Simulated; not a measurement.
# Charge state −1 of N_i (4-fold void) in Si3N4 (P6_3/m), part 2 of 2

One charge state (−1) of a self-interstitial in Si3N4 (P6_3/m), run in a cell of 126 host atoms with 1 N put in.

Plane-wave PAW DFT, PBEsol; relaxation and single points of a defect supercell at fixed charge in a uniform background.

So far: The starting structure; Relaxing the atoms, PBEsol.

**3. Levels and charges at this geometry**

Level of this step: plane-wave PAW DFT, PBEsol; single point of a charged defect supercell on the structure relaxed with PBEsol; PAW set soft_1.

The relaxed structure is kept and the sampling changed to a 2×2×2 shifted mesh. This run also reports how far each state near the gap is spread, and the spin density at the nuclei.

The sampling is now a 2×2×2 shifted mesh.

File qm1_M2.point/input.yaml:

```yaml
crystal:
  checkpoint: "../qm1_M2.relax.run"
  host: checkpoint
total_charge: -1
basis:
  ecutwfc: 420
  xc_grid: 2
hamiltonian:
  xc: pbesol
  pseudopotentials: { kind: paw, paw: { folder: soft_1 }, xc_functional: pbe }
kpoints:
  mp_grid: { grid: [2, 2, 2], shift: [0.5, 0.5, 0.5] }
magnetization:
  spin_polarized: true
  initial_magnetization: 2
  spin_locking: { lock_magnetization: hard }
scf:
  occupations: { method: fermi_dirac, width: 0.01 }
  max_iter: 100
output:
  forces: true
  eigenvalues: true
  charged_corrections:
    epsilon: [4.29, 4.29, 4.37]
    static_epsilon: [8.29, 8.29, 8.25]
    defect_position: [0.353657, 0.639349, 0.218405]
  eigenstates: { localisation: true }
  populations: true
  efg: {}
  band_densities: [{ bands: [v1, v1] }, { bands: [c1, c1] }]
  write_density: true
  write_potential: true
  volumetric_format: npy
  elf: true
checkpoint:
  read: "../qm1_M2.relax.run"
  write: "../qm1_M2.point.run"
  compress: false
  write_wavefunctions: false
  write_every: 100000
```

The run is started by

```sh
dft run input.yaml --threads 4 --pin off --max-ram 15073MiB --backend cpu --events-out ev --progress --plain --runs-dir out
```

Numbers of over 12 decimals in the logs are rounded to 6 here.

Log:

```text
[...]
crystal.checkpoint: the structure is that of <dir>, a `relax` run, at its step 8: its result, under pbesol at a charge of -1 e; 127 atoms read, 0 with a starting moment; crystal.structure_sha256 for this input is
[...]
Crystal: 127 atoms, lattice volume = 1318.628 Å³
Basis set: ecut = 420 eV, 25805 PW (Γ), exchange–correlation on 180×180×120 points (8 copies of the dense FFT grid, shifted against one another)
Bands: 419, of which v1, the nominal top of the filled ones, is band 291 counted from 1 (290 counted from 0)
Symmetry: 1 space group operations
[...]
k-points: 4 of 8 (time reversal used)
[...]
Stability of the state it starts from, as read at its close in the collinear treatment: not read negative (Ritz values of 1 − χ₀K, real part plus size of imaginary part, from 0.86 to 1.2, by its mixing steps under no symmetry); [...]
Starting moments: Σ|m| = 2 μB on 127 of 127 sites; this step starts from the density that it was given
[...]
iter 1 solved again at ethr=9.87e-8 eV; its pass at ethr=3.10e-3 eV (dr2=5.75e-4 eV) is discarded
[...]
SCF iter   4: F=-61327.507282 eV  HF=-61327.507282 eV  |F-HF|=1.37e-8  |Δ(HF+E_count)|=   1.07e-7  Δρ=8.38e-7 (↑7.89e-7 ↓8.38e-7)  dr2=2.55e-8  dr2_m=2.72e-9  M=2.000 μB ∫|m|=2.097 μB  ethr=1.72e-11  ⟨swp⟩=15.2  Hψ=22403  notcnv=0
SCF 1 converged in 4 iterations: F = -61327.507282 eV  dr2 = 2.55e-8
[...]
SCF converged after 4 iterations
Magnetization: 2.0000 μB (292.0000 up, 290.0000 down)
Absolute magnetization: 2.0978 μB (∫|ρ↑−ρ↓|, with the PAW one-centre terms)
[...]
Per-site moments (μB) at R_I (Å): [(-4.453054344859695e-6, 0.715151), (-0.0071778, 0.732865), (7.977740403225633e-5, 0.714786), [... 124 left out ...]
Free energy (F): -61327.507282 eV
[...]
Internal energy: -61327.507282 eV  (E = F + TS)
E sigma→0 (E₀):  -61327.507282 eV
Fermi energy:    9.779453 (↑ 10.905567, ↓ 9.706294) eV
[...]
--- Forces (eV/Å), atoms counted from 1 ---
  atom   1  Si     0.00051809    -0.00179107    -0.00022019
  atom   2  Si     0.00303600     0.00318308     0.00255629
  [... 2 atoms left out ...]
  atom   5  Si     0.00171135     0.00016627    -0.00245193
  [... 1 atom left out ...]
  atom   7  Si    -0.00125703    -0.00171114    -0.00387288
  [... 3 atoms left out ...]
  atom  11  Si    -0.00119523     0.00394713    -0.00140000
  [... 13 atoms left out ...]
  atom  25  N      0.00178803     0.00374505     0.00184953
  [... 3 atoms left out ...]
  atom  29  N     -0.00374685    -0.00105391     0.00391718
  [... 5 atoms left out ...]
  atom  35  N      0.00189967    -0.00540395    -0.00049615
  [... 11 atoms left out ...]
  atom  47  Si     0.00148210     0.00268403     0.00253190
  [... 23 atoms left out ...]
  atom  71  N     -0.00314076    -0.00494279    -0.00588208
  [... 55 atoms left out ...]
  atom 127  N      0.00545578    -0.00091690    -0.00034562
  max |Σ_I F_I| component: 2.72e-5 eV/Å
--- PAW observables at the nuclei: V_zz in 10²¹ V/m², potentials from the cell's mean, atoms counted from 1 ---
  [... 2 lines on atoms farther from the defect left out ...]
  atom   2  Si V_zz =    -1.819816   η = 0.0542   by run symmetry: allowed
            electrostatic potential = -1360.029874 V   contact ρ = 12819.652315 e/Å³   contact ρ_s (e/Å³): all electrons -0.411334, valence -0.416397
  [... 4 lines on atoms farther from the defect left out ...]
  atom   5  Si V_zz =    -0.829094   η = 0.2747   by run symmetry: allowed
[...]
atom   7  Si V_zz =    +1.120700   η = 0.6280   by run symmetry: allowed
[...]
atom  11  Si V_zz =    -0.421329   η = 0.7716   by run symmetry: allowed
[...]
atom  25  N  V_zz =    -3.976175   η = 0.3805   by run symmetry: allowed
[...]
atom  29  N  V_zz =    -4.284966   η = 0.2220   by run symmetry: allowed
[...]
atom  35  N  V_zz =    -4.763747   η = 0.0932   by run symmetry: allowed
[...]
atom  47  Si V_zz =    -0.829587   η = 0.2778   by run symmetry: allowed
[...]
atom  71  N  V_zz =    -4.283992   η = 0.2213   by run symmetry: allowed
[...]
atom 127  N  V_zz =    -9.705820   η = 0.3042   by run symmetry: allowed
[...]
F Makov-Payne    = n/a  (the rows are of the electrons' constant alone; dft place-levels tells what screens the charge)
[...]
--- Band table (eV; the first three rows and the last of 8) ---
[...]
[... further k-points left out ...]
--- Löwdin populations: 127 sites ---
  site symbol       q [e]    m [muB]
     0     Si      2.6531    -0.0001
     1     Si      2.7178    -0.0313
  [... 2 atoms left out ...]
     4     Si      2.6498    -0.0043
  [... 1 atom left out ...]
     6     Si      2.6551    -0.0018
  [... 3 atoms left out ...]
    10     Si      2.6529    -0.0058
  [... 13 atoms left out ...]
    24      N      5.8549     0.1040
  [... 3 atoms left out ...]
    28      N      5.8828     0.0533
  [... 5 atoms left out ...]
    34      N      5.8617     0.0791
  [... 11 atoms left out ...]
    46     Si      2.6498    -0.0043
  [... 23 atoms left out ...]
    70      N      5.8828     0.0534
  [... 55 atoms left out ...]
   126      N      5.5159     1.6840
  spilling = 0.014121 (of n_electrons = 582.000000)
--- Band densities, each state counted as filled ---
  window                                       electrons  max residual (eV)  cut levels
  bands: [v1, v1]                    1.000000 + 1.000000             1.8e-4           0
  bands: [c1, c1]                    1.000000 + 1.000000             2.4e-4           0
```

Wall time 8.2 min (4 threads of Arm Neoverse V2, shared host); peak memory 9.9 GiB.

In the SCF lines HF is the Harris–Foulkes energy and dr2 the Hartree energy of the density residual, in eV; the loop may stop once dr2 is under the threshold and the program's other checks hold. Hψ counts applications of the Hamiltonian.

Under PBEsol at a 2×2×2 shifted mesh the largest force component on this structure is 0.01 eV/Å.

From eigenstates.tsv, first k-point; energies on the run's zero. The participation number counts the atoms that a state is spread over, of 127; bands count from 0.

| spin | band | energy (eV) | occupation | participation | largest share on | share |
| --- | --- | --- | --- | --- | --- | --- |
| down | 284 | 7.724 | 1.00 | 38.9 | N108 | 0.09 |
| down | 285 | 7.802 | 1.00 | 27.8 | N106 | 0.08 |
| down | 286 | 7.869 | 1.00 | 46.9 | N24 | 0.06 |
| down | 287 | 7.913 | 1.00 | 60.4 | N34 | 0.03 |
| down | 288 | 8.102 | 1.00 | 6.6 | N20 | 0.34 |
| down | 289 | 8.958 | 1.00 | 3.3 | N127 | 0.53 |
| down | 290 | 10.454 | 0.00 | 2.0 | N127 | 0.71 |
| down | 291 | 11.109 | 0.00 | 2.3 | N127 | 0.64 |
| down | 292 | 12.713 | 0.00 | 107.4 | Si57 | 0.02 |
| down | 293 | 12.736 | 0.00 | 107.5 | Si90 | 0.02 |
| down | 294 | 12.766 | 0.00 | 107.1 | Si16 | 0.02 |
| up | 286 | 7.850 | 1.00 | 63.3 | N24 | 0.05 |
| up | 287 | 7.878 | 1.00 | 51.5 | N66 | 0.04 |
| up | 288 | 8.090 | 1.00 | 6.9 | N20 | 0.33 |
| up | 289 | 8.324 | 1.00 | 3.9 | N127 | 0.48 |
| up | 290 | 8.352 | 1.00 | 3.8 | N127 | 0.48 |
| up | 291 | 9.103 | 1.00 | 2.9 | N127 | 0.55 |
| up | 292 | 12.708 | 0.00 | 107.4 | Si57 | 0.02 |
| up | 293 | 12.731 | 0.00 | 108.4 | Si90 | 0.02 |
| up | 294 | 12.761 | 0.00 | 106.9 | Si16 | 0.02 |
| up | 295 | 12.998 | 0.00 | 94.1 | Si6 | 0.02 |
| up | 296 | 13.031 | 0.00 | 100.9 | Si11 | 0.02 |

Under PBEsol at the first k-point of a 2×2×2 shifted mesh, the highest filled state is spin up, spread over 3 of 127 atoms, and the lowest empty one, 1.35 eV above it, is spin down, spread over 2 of 127 atoms.

Valence electrons by atom (Löwdin), nearest atoms first, with the excess over far atoms of the same element, which can also hold differences between inequivalent host sites (the log counts sites from 0):

```
atom  distance from the centre (Å)  electrons  excess
N127                          0.32      5.516  -0.390
 Si2                          1.88      2.718   0.068
 N29                          2.33      5.883  -0.023
 N35                          2.33      5.862  -0.044
 N25                          2.50      5.855  -0.051
 Si5                          2.63      2.650   0.000
 N71                          2.66      5.883  -0.023
Si11                          2.80      2.653   0.003
```

The largest moments in the atoms' spheres: N127 1.14, N25 0.08, N35 0.06, N71 0.04, N29 0.04, N73 0.01 μB.

Contact couplings A = (2/3) μ0 ge μB gN μN ρs / (2S h), for each element's most abundant magnetic isotope:

| atom | isotope | distance from the centre (Å) | contact spin density (e/Å³) | A (MHz) |
| --- | --- | --- | --- | --- |
| Si2 | 29Si | 1.88 | -0.411 | 27.1 |
| N127 | 14N | 0.32 | 0.415 | 9.9 |
| N35 | 14N | 2.33 | 0.166 | 4.0 |
| N25 | 14N | 2.50 | 0.132 | 3.2 |
| Si44 | 29Si | 3.87 | -0.0247 | 1.6 |
| Si86 | 29Si | 3.44 | -0.0247 | 1.6 |
| Si11 | 29Si | 2.80 | 0.0185 | -1.2 |
| N71 | 14N | 2.66 | 0.0486 | 1.2 |
| N29 | 14N | 2.33 | 0.0484 | 1.2 |
| Si49 | 29Si | 3.22 | 0.0137 | -0.9 |

Spin density in the ab plane at fractional z = 0.218, through the centre, with atoms of Si and N within 0.45 Å of it.

Ten even steps from '0' (0.0 e/Å³) to '9' (1.1 e/Å³), each cell a mean:
```
0000000000000000000000000000000000000
0000000000000000000000000000000000000
0000000000000000000000000000000000000
0000000000000000000000000000000000000
0000000000000000000000000000000000000
0000000000000000000000000000000000000
0000000000000000000000000000000000000
0000000000000341000000000000000000000
0000000000038941000000000000000000000
0000000000265100000000000000000000000
0000000000110000000000000000000000000
0000000000000000000000000000000000000
0000000000000000000000000000000000000
0000000000000000000000000000000000000
0000000000000000000000000000000000000
0000000000000000000000000000000000000
0000000000000000000000000000000000000
0000000000000000000000000000000000000
0000000000000000000000000000000000000
0000000000000000000000000000000000000
0000000000000000000000000000000000000
0000000000000000000000000000000000000
0000000000000000000000000000000000000
0000000000000000000000000000000000000
```
Columns run along a (13.2 Å), rows up along b (13.2 Å). Atoms in or near the plane, at fractional coordinates: Si at (0.02, 0.81), Si at (0.35, 0.50), Si at (0.68, 0.14), Si at (0.20, 0.22), Si at (0.52, 0.88), Si at (0.86, 0.55), Si at (0.12, 0.65), Si at (0.45, 0.32), Si at (0.79, 0.98), N at (0.00, 0.67), N at (0.33, 0.34), N at (0.66, 0.00), N at (0.20, 0.43), N at (0.55, 0.12) and more.

Electrostatic potential energy in the ab plane at fractional z = 0.218, through the centre, with atoms of Si and N within 0.45 Å of it. With pseudopotentials it is smooth inside the atoms' cores, unlike the true potential.

Values in eV, 13 rows by 16 columns, each cell a mean:
```
 13  11   9   9  12  12  11  10   0  -3 -11  -8 -21  -5  12  13
 -4  -2  10  12   7   7   9  -7 -22  -8  10   7   6  10   9   9
-22  -5  11 -12 -15  11  11  -1 -12 -10  12  11   8  -6 -22 -12
-12   4  -5  -4  10  13  12  11 -11  -2  12  12  10   4   5  -2
-14 -18 -21   5   9 -20   1  11   8  10  13  12  12  10   4 -12
  7  -4   4  12   7  -8  -5   8  12  12   9   9   7 -15 -20   5
 12  10   7  -2  -2 -22 -13  10   9 -12   3  10   2 -15  -8  11
 12   9  -8 -16   3  -7   6   6  -5  -9  12  13  11 -12 -17  11
 13  12  11   9   1 -24 -11 -22  -4  12  14  13  12   5   7  12
 10  10  -1 -18  -4   6 -10  -7   9  13  13  10   9  10  11  11
  8   8 -15 -14   6  12  10   9   4   1  -3 -17   3  12   5   1
 12  11   3 -23   2  12  10   5 -20  -9 -20 -12   8   5 -23   1
 14  13   6  -2  10  13  12  11  10   8 -12  -8  -9 -12   7  13
```
Columns run along a (13.2 Å; values clipped at the 3rd and 97th percentile), rows up along b (13.2 Å). Atoms in or near the plane, at fractional coordinates: Si at (0.02, 0.81), Si at (0.35, 0.50), Si at (0.68, 0.14), Si at (0.20, 0.22), Si at (0.52, 0.88), Si at (0.86, 0.55), Si at (0.12, 0.65), Si at (0.45, 0.32), Si at (0.79, 0.98), N at (0.00, 0.67), N at (0.33, 0.34), N at (0.66, 0.00), N at (0.20, 0.43), N at (0.55, 0.12) and more.

Valence density in the ab plane at fractional z = 0.218, through the centre, with atoms of Si and N within 0.45 Å of it. It is the smooth field of the valence electrons, not physical close to the nuclei.

Ten even steps from '0' (0.0 e/Å³) to '9' (3.2 e/Å³), each cell a mean:
```
0000000000000000000001368631000000000
0000000000000000000001222100111000000
0001000000000000011001100000000000000
0011000013321000010011100000000123321
0000000379720000001245310000001489521
1110002586200000002599410000012685210
4421012321000000002563100000001211012
9731001100013431001110000000000000026
7421000000148841000000000000000000247
1101110000256420000000000000000001222
0000000000122111000000000000011000100
0000000111110001000002331000011011100
0000013553210000000148841000001244310
0000138973111110001378520000002698410
0000135420024531011232000000013674100
0000011000269842001100000000001210000
0000000001365321000000000000000000000
0000000011211000110000000000000000000
0000010000000000000000000001000000000
0000010111100000000123211011000001331
0000001454200000002698420000000137951
0000014896100000014774211110000268620
0000014642000000011210013431001232100
0000011110000000000000148952101110000
```
Columns run along a (13.2 Å), rows up along b (13.2 Å). Atoms in or near the plane, at fractional coordinates: Si at (0.02, 0.81), Si at (0.35, 0.50), Si at (0.68, 0.14), Si at (0.20, 0.22), Si at (0.52, 0.88), Si at (0.86, 0.55), Si at (0.12, 0.65), Si at (0.45, 0.32), Si at (0.79, 0.98), N at (0.00, 0.67), N at (0.33, 0.34), N at (0.66, 0.00), N at (0.20, 0.43), N at (0.55, 0.12) and more.

From the caveats of place-levels on the PBEsol run of this state at a 2×2×2 shifted mesh, each cut to its opening words:

- charge −1 (2 μB): it parts from the run at its places by a charge that spreads by about 2.1 Å along one vector (2 Å or more is wide), by the spins about the atoms, where the [...]
- charge −1 (2 μB): its displacements don't fall off away from the defect: farther atoms stand 0.017 Å off the host's places
- charge −1 (2 μB): flagged: stability check not made

**4. Summary of results**

- charge: −1
- total moment: 2.00 μB, locked in the input
- energy over the lowest state of this charge, uncorrected: 0.91 eV
- energy gained in the first finished relaxation of this state as set up: 6.51 eV, from the start as set up
- largest displacement from the places given at the start: 0.33 Å
- neighbours of N127: Si 1.85, N 2.36, N 2.48, N 2.54, N 2.54, Si 2.89, Si 2.89, Si 2.91 Å
- correction by place-levels, image charge and alignment (PBEsol): 0.14 eV
- highest filled state at the first k-point: spin up, spread over 3 of 127 atoms
- lowest empty state at the first k-point: 1.35 eV above it, spin down, spread over 2 of 127 atoms
- largest moment in an atom's sphere: 1.14 μB on N127
- largest contact hyperfine coupling: 27 MHz (29Si, Si2)

What this shows: At charge −1 the cell relaxes by 6.51 eV from its start (a figure that depends in part on that start) in its first finished relaxation; after the last one (PBEsol) atoms stand up to 0.33 Å from the places given at the start; at the first k-point the highest filled state is spread over 3 of 127 atoms and the lowest empty one lies 1.35 eV above it. place-levels (PBEsol) holds charge −1 at 0 μB (lowest) and 2 μB (0.91 eV over the lowest), and puts (0/−1) at 1.22 eV and (−1/−2) at 2.70 eV (no change of the lowest state) above the valence top, with a gap of 4.19 eV. Another run of this charge, with another spin or start, lies 0.91 eV lower under PBEsol at a 2×2×2 shifted mesh, so this is not the ground state. The energy fell by 6.513 eV from the randomly displaced start; against the sites as typed, Si2 ends farthest off, by 0.33 Å, once the mean shift is taken out. What this leaves open: the images are only 8.7 Å apart; PBEsol makes the gap too small and tends to spread out bound carriers.

[Logs are printed without paths, hosts, clocks, repeated set-up lines and the standing remarks that a program may print on its own settings, such as how far it seeks lower states.]

[Hosts, paths, dates, database ids (printed as entryN), source tags and the programs' standing remarks are cut or masked in the printed files.]

[A defect's name tells the site on which it was built; relaxed atoms can leave that site.]

[For some hosts the program warned that the k-mesh of the response run may be too coarse for force constants and the static dielectric constant; such warnings are not shown here.]
